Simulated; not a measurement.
# Calculated records

TiSe (Pnma): relaxation for a chemical potential. The structure is orthorhombic, space group Pnma (No. 62). Conventional cell: a = 6.393 Å, b = 3.410 Å, c = 6.175 Å, α = 90.00°, β = 90.00°, γ = 90.00°. Ti has 6 Se at 2.51 to 2.71 Å nearest. Se has 6 Ti at 2.51 to 2.71 Å nearest. Farther neighbours and most contacts between anions are not listed. The calculation used plane-wave PAW DFT, PBEsol; relaxation of a reference phase for chemical potentials; PAW set soft_1, with cutoff 420 eV, 6×11×6 k-mesh, smearing width 0.05 eV, PAW set soft 1. The formation energy from Ti (hcp) and Se (trigonal (grey) selenium) is -1.213 eV/atom. The volume per atom, start and end is 17.59 and 16.83 Å³ and the cell vectors at the end, lengths are 6.393, 3.410, 6.175 Å. It took 1 run, 69 s in all on 4 threads of Intel Xeon Platinum 8375C at 2.90GHz (Ice Lake), shared host (the runs of this entry). The cell shrank by 4.3 % in volume. From the first step to the last the energy fell by 0.102 eV, across changes of basis, and the largest move was 0.032 Å (Se5 and 3 other atoms alike).

```xyz
8
Lattice="6.3933 0.0000 0.0000 0.0000 3.4101 0.0000 0.0000 0.0000 6.1754" Properties=species:S:1:pos:R:3 pbc="T T T"
Ti    3.2401    0.8525    4.2920
Ti    0.0435    0.8525    4.9711
Ti    3.1532    2.5575    1.8834
Ti    6.3498    2.5575    1.2043
Se    1.8194    2.5575    5.6959
Se    4.5739    0.8525    0.4795
Se    1.3773    0.8525    2.6082
Se    5.0161    2.5575    3.5672
```

[Logs are printed without paths, hosts, clocks, repeated set-up lines and the standing remarks that a program may print on its own settings, such as how far it seeks lower states.]

[Hosts, paths, dates, database ids (printed as entryN), source tags and the programs' standing remarks are cut or masked in the printed files.]
